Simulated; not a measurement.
**From PBE to G0W0: ZrO2 (P4_2/nmc)**

Aim: the quasiparticle gap of ZrO2 (P4_2/nmc), starting from PBE.

Method: PBE, then G0W0 on it, plane waves, PAW.

Report form: the programs' logs are mostly left out.

In doubt: masses and optical values from hybrid runs of this build are listed as unsure (in some of the runs), which bears on the screening that GW takes from such a start.

### 1. Starting point

It takes space group P4_2/nmc (No. 137, tetragonal). The conventional cell has a = 3.596 Å, b = 3.596 Å, c = 5.177 Å, α = 90.00°, β = 90.00°, γ = 90.00°. Nearest to Zr lie 8 O at 2.08 to 2.37 Å. O has 4 Zr at 2.08 to 2.37 Å nearest. Farther neighbours and most contacts between anions are not listed.

The cell and positions come from the Crystallography Open Database and are kept as given unless a step says otherwise. This is not the form that ZrO2 usually takes at ambient conditions.

### 2. The PBE band structure

Levels along a band path and on the mesh show where this functional puts the band edges.

This step: DFT, PBE, plane waves, PAW; PAW set soft_1.

File input.yaml:

```yaml
crystal:
  lattice:
    - [3.5961, 0.0, 0.0]
    - [0.0, 3.5961, 0.0]
    - [0.0, 0.0, 5.177]
  atoms:
    - { symbol: Zr, position: [0.0, 0.0, 0.0] }
    - { symbol: Zr, position: [0.5, 0.5, 0.5] }
    - { symbol: O, position: [0.0, 0.5, 0.203] }
    - { symbol: O, position: [0.0, 0.5, 0.703] }
    - { symbol: O, position: [0.5, 0.0, 0.297] }
    - { symbol: O, position: [0.5, 0.0, 0.797] }
kpoints:
  mp_grid: { grid: [6, 6, 4] }
  band_path:
    path:
      - [[0.0, 0.0, 0.0], [0.0, 0.5, 0.0], [0.5, 0.5, 0.0], [0.0, 0.0, 0.0], [0.0, 0.0, 0.5], [0.0, 0.5, 0.5], [0.5, 0.5, 0.5], [0.0, 0.0, 0.5]]
      - [[0.0, 0.5, 0.0], [0.0, 0.5, 0.5]]
      - [[0.5, 0.5, 0.0], [0.5, 0.5, 0.5]]
    npoints: 10
hamiltonian:
  xc: pbe
  pseudopotentials: { kind: paw, paw: { folder: soft_1 } }
scf:
  occupations: { method: fermi_dirac, width: 0.02 }
  n_extra_bands: 6
output:
  eigenvalues: true
  write_density: true
  write_potential: true
  elf: true
  volumetric_format: npy
```

Started as:

```bash
$ dft run input.yaml --threads 4 --pin off --max-ram 138240MiB --backend cuda --events-out ev --progress --plain --runs-dir out --devices 1 --max-vram 26GiB
```

Elapsed: 3.4 s, on 1 × NVIDIA H100 80GB HBM3 (shared by 3 runs) with 4 threads of AMD EPYC 7R13 (Zen 3), shared host; peak memory 0.92 GiB; 3.3 s of CPU time.

Numbers from this step:

```
filled bands         : 24
gap                  : 4.019 eV
valence top at       : k = (0.200, 0.200, 0.000)
conduction bottom at : Γ
least direct gap     : 4.135 eV
```

Over mesh and path the gap is 4.019 eV, from k = (0.200, 0.200, 0.000) to k = Γ. The least direct gap found is 4.135 eV, at k = Γ. On the 6×6×4 mesh alone the same run gives 4.034 eV, so that mesh misses an edge of PBE: 4.034 − 4.019 = +0.015 eV.

The electronic bands at the labelled points (eV, zero at the top of the highest nominally filled band):

```
    point  band 21  band 22  band 23  band 24  band 25  band 26  band 27  band 28
        Γ    -0.54    -0.12    -0.12    -0.12     4.02     4.54     5.13     5.27
  halfway    -1.04    -0.71    -0.21    -0.03     4.71     4.81     4.83     5.33
        X    -1.44    -1.44    -0.11    -0.11     4.44     4.44     5.38     5.38
  halfway    -0.71    -0.71    -0.32    -0.32     4.89     4.89     5.19     5.19
        M    -0.86    -0.86    -0.29    -0.29     5.13     5.13     5.33     5.33
  halfway    -0.97    -0.23    -0.20    -0.01     4.82     5.08     5.14     5.19
        Γ    -0.54    -0.12    -0.12    -0.12     4.02     4.54     5.13     5.27
  halfway    -0.82    -0.82    -0.07    -0.07     4.18     4.77     5.05     5.20
        Z    -0.50    -0.50    -0.03    -0.03     4.59     4.59     5.16     5.16
  halfway    -1.24    -0.85    -0.75    -0.43     4.55     4.81     5.01     5.20
        R    -1.28    -1.28    -0.90    -0.90     4.56     4.56     4.82     4.82
  halfway    -0.98    -0.98    -0.75    -0.75     4.92     4.92     5.16     5.16
        A    -1.39    -1.39    -0.04    -0.04     5.17     5.17     5.58     5.58
  halfway    -1.32    -1.32    -0.44    -0.44     4.73     4.73     5.34     5.34
        Z    -0.50    -0.50    -0.03    -0.03     4.59     4.59     5.16     5.16
jump to X    -1.44    -1.44    -0.11    -0.11     4.44     4.44     5.38     5.38
  halfway    -1.64    -1.64    -0.48    -0.48     4.51     4.51     5.10     5.10
        R    -1.28    -1.28    -0.90    -0.90     4.56     4.56     4.82     4.82
jump to M    -0.86    -0.86    -0.29    -0.29     5.13     5.13     5.33     5.33
  halfway    -1.16    -1.16    -0.13    -0.13     5.15     5.15     5.46     5.46
        A    -1.39    -1.39    -0.04    -0.04     5.17     5.17     5.58     5.58
```

Electrostatic potential energy in the ac plane at fractional y = 0.000, with atoms of Zr and O within 0.2 Å of it. With pseudopotentials it is smooth inside the atoms' cores, unlike the true potential.

Ten even steps from '_' (-46 eV) to '@' (16 eV), each cell a mean:
```
____..==##%%@@%%@@%%##--____
__..::**%%##**++**%%##++::__
::--++##%%++--::--**%%##++--
**##%%%%##==::..::++%%%%####
%%%%@@@@%%++--::--++@@@@@@%%
@@@@@@@@@@##++==++##@@@@@@@@
@@@@@@@@@@@@%%%%%%@@@@@@@@@@
@@@@@@@@@@@@@@@@@@@@@@@@@@@@
@@@@@@@@@@@@@@@@@@@@@@@@@@@@
@@@@@@@@@@@@@@@@@@@@@@@@@@@@
@@@@@@@@@@@@@@%%@@@@@@@@@@@@
@@@@@@@@@@%%**++**%%@@@@@@@@
@@@@@@@@%%++--::--**@@@@@@@@
@@@@@@@@%%==::..::++%%@@@@@@
%%%%@@@@%%++--::--++@@@@@@%%
####%%@@@@##====++##@@%%%%##
--==**%%@@@@%%%%%%@@%%##**==
__..--**%%@@@@@@@@@@%%++::..
____..==##@@@@@@@@%%##--..__
______--##@@@@@@@@%%**--____
```
Columns run along a (3.6 Å; values clipped at the 3rd and 97th percentile), rows up along c (5.2 Å). Atoms in or near the plane, at fractional coordinates: Zr at (0.00, 0.00), O at (0.50, 0.30), O at (0.50, 0.80).

ELF in the ac plane at fractional y = 0.000, with atoms of Zr and O within 0.2 Å of it. It is the smooth field of the valence electrons, not physical close to the nuclei.

Ten even steps from '0' (0.01) to '9' (0.82), each cell a mean:
```
47962578743786
89744899984589
87437987996358
32149963798312
00159976898300
00148999997300
00025899975100
00002344431000
00000111100000
00001222221000
00035788875200
00158999997410
00269987898520
00269963799510
00159976898410
21127999996212
77423799972257
99941244421699
58971011102897
15972122213894
```
Columns run along a (3.6 Å), rows up along c (5.2 Å). Atoms in or near the plane, at fractional coordinates: Zr at (0.00, 0.00), O at (0.50, 0.30), O at (0.50, 0.80).

### 3. One-shot GW

G0W0 replaces the xc potential by a self-energy built once from the orbitals of the start. Levels are corrected in the window of bands that the input names, at points of the mesh.

This step: G0W0 on PBE, plane waves, PAW.

File input.yaml:

```yaml
crystal:
  lattice:
    - [3.5961, 0.0, 0.0]
    - [0.0, 3.5961, 0.0]
    - [0.0, 0.0, 5.177]
  atoms:
    - { symbol: Zr, position: [0.0, 0.0, 0.0] }
    - { symbol: Zr, position: [0.5, 0.5, 0.5] }
    - { symbol: O, position: [0.0, 0.5, 0.203] }
    - { symbol: O, position: [0.0, 0.5, 0.703] }
    - { symbol: O, position: [0.5, 0.0, 0.297] }
    - { symbol: O, position: [0.5, 0.0, 0.797] }
kpoints:
  mp_grid: { grid: [6, 6, 4] }
hamiltonian:
  xc: pbe
  pseudopotentials: { kind: paw, source: dft }
scf:
  occupations: { method: fixed }
gw:
  n_empty_bands: 1126
  ecut_chi: 380
  qp_bands: [v2, c2]
  qp_kpoints: band_edges
  screening: { model: contour_deformation }
```

It took 6.4 min on 1 × NVIDIA H100 80GB HBM3 (shared by 3 runs) with 4 threads; peak memory 9.2 GiB; 13 min of CPU time.

Numbers from this step:

```yaml
bands_summed: 1150
rpa_eps_infinity_on_this_mesh_eigenvalues: 4.922, 5.482, 5.482
plane_waves_in_the_screening_matrix: 1109
q_points_in_the_mesh: 144
g0w0_gap_over_the_corrected_points: 5.752 eV
k_of_the_valence_top: 0.1667, 0.1667, 0
k_of_the_conduction_bottom: 0, 0, 0
starting_gap_on_the_mesh: 4.027 eV
z_at_the_valence_top: 0.7523
z_at_the_conduction_bottom: 0.8023
least_direct_g0w0_gap_over_the_corrected_points: 5.853 eV
```

Over 25 of 30 irreducible mesh points the G0W0 gap is 5.752 eV, from k = (0.167, 0.167, 0.000) to k = Γ. The PBE gap of this run on the mesh is 4.027 eV. The two states that bound the G0W0 gap lie that far apart at the start, so the correction of the gap is 5.752 − 4.027 = +1.725 eV. The start of this run differs from the step before in files (soft_1 PAW and hard PAW) and plane-wave cutoff (420 eV and 930 eV).

Labels follow the order of the start: v1 is the top filled band, c1 the lowest empty one; levels that stay degenerate share a row, the window can cut a multiplet, doubted levels are not marked in this list, bands outside the window were not corrected, and the list may be a part of the corrected levels. The levels before and after the correction (eV, zero at the valence-band top of each column):

```
           conduction bottom  valence top
Kohn-Sham               4.03         0.00
     G0W0               5.75         0.00
```

```
                        level  occupation  energy (eV)
Kohn-Sham                Γ v2           2       -0.104
Kohn-Sham                Γ v1           2       -0.102
Kohn-Sham                Γ c1           0        4.027
Kohn-Sham                Γ c2           0        4.551
Kohn-Sham  (0.167 0.167 0) v2           2       -0.121
Kohn-Sham  (0.167 0.167 0) v1           2        0.000
Kohn-Sham  (0.167 0.167 0) c1           0        4.660
Kohn-Sham  (0.167 0.167 0) c2           0        4.900
     G0W0                Γ v2           2       -0.102
     G0W0                Γ v1           2       -0.106
     G0W0                Γ c1           0        5.752
     G0W0                Γ c2           0        6.167
     G0W0  (0.167 0.167 0) v2           2       -0.123
     G0W0  (0.167 0.167 0) v1           2        0.000
     G0W0  (0.167 0.167 0) c1           0        6.399
     G0W0  (0.167 0.167 0) c2           0        6.567
```

The parts of the quasiparticle energy for the two states that bound the G0W0 gap, in eV on the run's own scale (QP = start + Σx + Σc − Vxc, with Σc at the quasiparticle energy):

```
             edge                      k  band   start       Σx      Σc      Vxc      Z      QP
      valence top  (0.167, 0.167, 0.000)    24  11.213  −26.439   4.052  −21.336  0.752  10.163
conduction bottom                      Γ    25  15.240  −10.588  −5.677  −16.940  0.802  15.915
```

### 4. Spin-orbit coupling in PBE

This run has two-component orbitals with spin-orbit coupling.

This step: DFT, PBE with spin-orbit coupling, plane waves, PAW; PAW set soft_1.

File input.yaml:

```yaml
crystal:
  lattice:
    - [3.5961, 0.0, 0.0]
    - [0.0, 3.5961, 0.0]
    - [0.0, 0.0, 5.177]
  atoms:
    - { symbol: Zr, position: [0.0, 0.0, 0.0] }
    - { symbol: Zr, position: [0.5, 0.5, 0.5] }
    - { symbol: O, position: [0.0, 0.5, 0.203] }
    - { symbol: O, position: [0.0, 0.5, 0.703] }
    - { symbol: O, position: [0.5, 0.0, 0.297] }
    - { symbol: O, position: [0.5, 0.0, 0.797] }
kpoints:
  mp_grid: { grid: [6, 6, 4] }
  band_path:
    path:
      - [0.0, 0.0, 0.0]
      - [0.0, 0.5, 0.0]
      - [0.5, 0.5, 0.0]
      - [0.0, 0.0, 0.5]
      - [0.0, 0.5, 0.5]
      - [0.5, 0.5, 0.5]
      - [0.2, 0.2, 0.0]
    npoints: 1
hamiltonian:
  xc: pbe
  pseudopotentials: { kind: paw_fr, paw: { folder: soft_1 } }
scf:
  occupations: { method: fixed }
  n_extra_bands: 12
magnetization:
  noncollinear: true
  spin_orbit: true
output:
  eigenvalues: true
  write_density: true
  write_potential: true
  elf: true
  volumetric_format: npy
```

The job ended after 11 s (1 × NVIDIA H100 80GB HBM3 (shared by 3 runs) with 4 threads; peak memory 0.96 GiB; 18 s of CPU time).

This step gave:

```
gap                  : 4.018 eV
valence top at       : k = (0.200, 0.200, 0.000)
conduction bottom at : Γ
least direct gap     : 4.120 eV
```

Over mesh and listed points the gap is 4.018 eV, from k = (0.200, 0.200, 0.000) to k = Γ. The least direct gap found is 4.120 eV, at k = Γ. On the 6×6×4 mesh alone the same run gives 4.033 eV, so that mesh misses an edge of PBE+SOC: 4.033 − 4.018 = +0.015 eV. PBE+SOC against PBE: 4.018 − 4.019 = −0.001 eV, with the same mesh, set of files (read in its fully relativistic form for the spin-orbit run) and cutoff, and both edges at the same k points. The spin-orbit run sees mesh and listed points alone, so its gap is an upper bound: the coupling can move an edge off these points, and the change over the zone, its sign included where it is small, is not known.

### 5. The runs together

Each gap is the least one over the points named; times are wall times on shared hosts, not benchmarks. A G0W0 time includes the run's own self-consistent start. Runs with listed points see these and the mesh alone, so an edge that moves elsewhere is missed. Rows marked * are further runs, not shown as steps, whose inputs differ from the G0W0 step on the same start in the columns given; solver thresholds can differ too.

```
    level   mesh       files, cutoff  bands summed, screening                            points  gap (eV)               valence top  conduction bottom  least direct gap (eV)     time
      PBE  6×6×4  soft_1 PAW, 420 eV                        -                     mesh and path     4.019     (0.200, 0.200, 0.000)                  Γ                  4.135    3.4 s
  PBE+SOC  6×6×4  soft_1 PAW, 420 eV                        -            mesh and listed points     4.018     (0.200, 0.200, 0.000)                  Γ                  4.120     11 s
G0W0@PBE*  6×6×4    hard PAW, 930 eV              199, 110 eV  25 of 30 irreducible mesh points     5.457  (-0.500, -0.500, -0.500)                  Γ                  5.570     40 s
G0W0@PBE*  6×6×4    hard PAW, 930 eV              422, 190 eV  25 of 30 irreducible mesh points     5.592     (0.167, 0.167, 0.000)                  Γ                  5.702     85 s
G0W0@PBE*  6×6×4    hard PAW, 930 eV              698, 270 eV  25 of 30 irreducible mesh points     5.683     (0.167, 0.167, 0.000)                  Γ                  5.791  2.5 min
 G0W0@PBE  6×6×4    hard PAW, 930 eV             1150, 380 eV  25 of 30 irreducible mesh points     5.752     (0.167, 0.167, 0.000)                  Γ                  5.853  6.4 min
G0W0@PBE*  8×8×6    hard PAW, 930 eV              199, 110 eV  49 of 60 irreducible mesh points     5.448     (0.125, 0.250, 0.000)                  Γ                  5.569  3.2 min
```

### 6. Summary of results

```yaml
pbe_gap_over_mesh_and_path: 4.019 eV, from k = (0.200, 0.200, 0.000) to k = Γ
g0w0_pbe_gap_over_25_of_30_irreducible_mesh_points: 5.752 eV, from k = (0.167, 0.167, 0.000) to k = Γ
pbe_soc_gap_over_mesh_and_listed_points: 4.018 eV
gw_settings: 6×6×4 mesh, 1126 empty bands, screening to 380 eV, hard PAW files
known_limits: finite bands, screening cutoff and k mesh; no spin-orbit coupling in G0W0
```

In words: Over 25 of 30 irreducible mesh points the G0W0 gap is 5.752 eV, from k = (0.167, 0.167, 0.000) to k = Γ. The PBE gap of this run on the mesh is 4.027 eV. The two states that bound the G0W0 gap lie that far apart at the start, so the correction of the gap is 5.752 − 4.027 = +1.725 eV. The valence state moves by 10.163 − 11.213 = −1.050 eV and the conduction state by 15.915 − 15.240 = +0.675 eV, on the run's own scale; how far single levels stand from their limit in bands is not shown. Over mesh and path, PBE puts the valence top at k = (0.200, 0.200, 0.000), where no G0W0 correction was computed. The G0W0 gap over the whole zone is therefore not known from this run; at its settings it can only be equal to or under the 5.752 eV found, and no correction is carried over from another point. For the start itself the gap is 4.019 eV over mesh and path and 4.027 eV on the mesh of the G0W0 run, in runs that differ in files (soft_1 PAW and hard PAW) and plane-wave cutoff (420 eV and 930 eV). From 199 bands and 110 eV to 1150 bands and 380 eV the gap moves by 5.752 − 5.457 = +0.295 eV (rung by rung 5.457, 5.592, 5.683, 5.752 eV); bands and screening cutoff rise together, so their parts are not told apart. The states that bound the gap change along the series, so no limit is drawn and it is not known. With the 8×8×6 mesh in place of the 6×6×4 mesh and all else as in the G0W0@PBE row with 199 bands, the gap differs by 5.448 − 5.457 = −0.009 eV, and that of the start by 4.019 − 4.027 = −0.008 eV; an edge lies at another k point, so this need not be the shift of one pair of states. G0W0 on other starts in this series, not shown as steps and not all at these settings: 6.202 eV on HSE06 (6×6×4, hard PAW, 422 bands, 190 eV) and 6.426 eV on PBE0 (6×6×4, hard PAW, 422 bands, 190 eV). PBE+SOC against PBE: 4.018 − 4.019 = −0.001 eV, with the same mesh, set of files (read in its fully relativistic form for the spin-orbit run) and cutoff, and both edges at the same k points. The spin-orbit run sees mesh and listed points alone, so its gap is an upper bound: the coupling can move an edge off these points, and the change over the zone, its sign included where it is small, is not known. What spin-orbit coupling does to the G0W0 levels was not computed, so no sum with the G0W0 gap is formed. The G0W0 runs are scalar-relativistic. G0W0 is shown with one set of atomic data (hard PAW), so the error from the files is not known here.

[Paths, hosts, dates, memory and timing lines, banners, echoed tables and standing remarks are left out of the program output.]

[Logs are printed without paths, hosts, clocks, repeated set-up lines and the standing remarks that a program may print on its own settings, such as how far it seeks lower states.]

[Runs of the session that timed out or met a known fault of the program may be left out.]

[Cells called generated may have been cut or substituted from an entry of the Crystallography Open Database or the Materials Project.]

[Hosts, paths, dates, database ids (printed as entryN), source tags and the programs' standing remarks are cut or masked in the printed files.]

[Where an RPA ε∞ is given, it is that of the G0W0 mesh and is not shown converged in it. Names of k-points follow the symmetry that the program found, which can be lower than the space group named. Band edges on a path are those of the sampled points; other points can move an edge, and change direct to indirect where valleys lie close.]

[Hybrid gaps are those of their k-mesh and are not shown converged in it.]
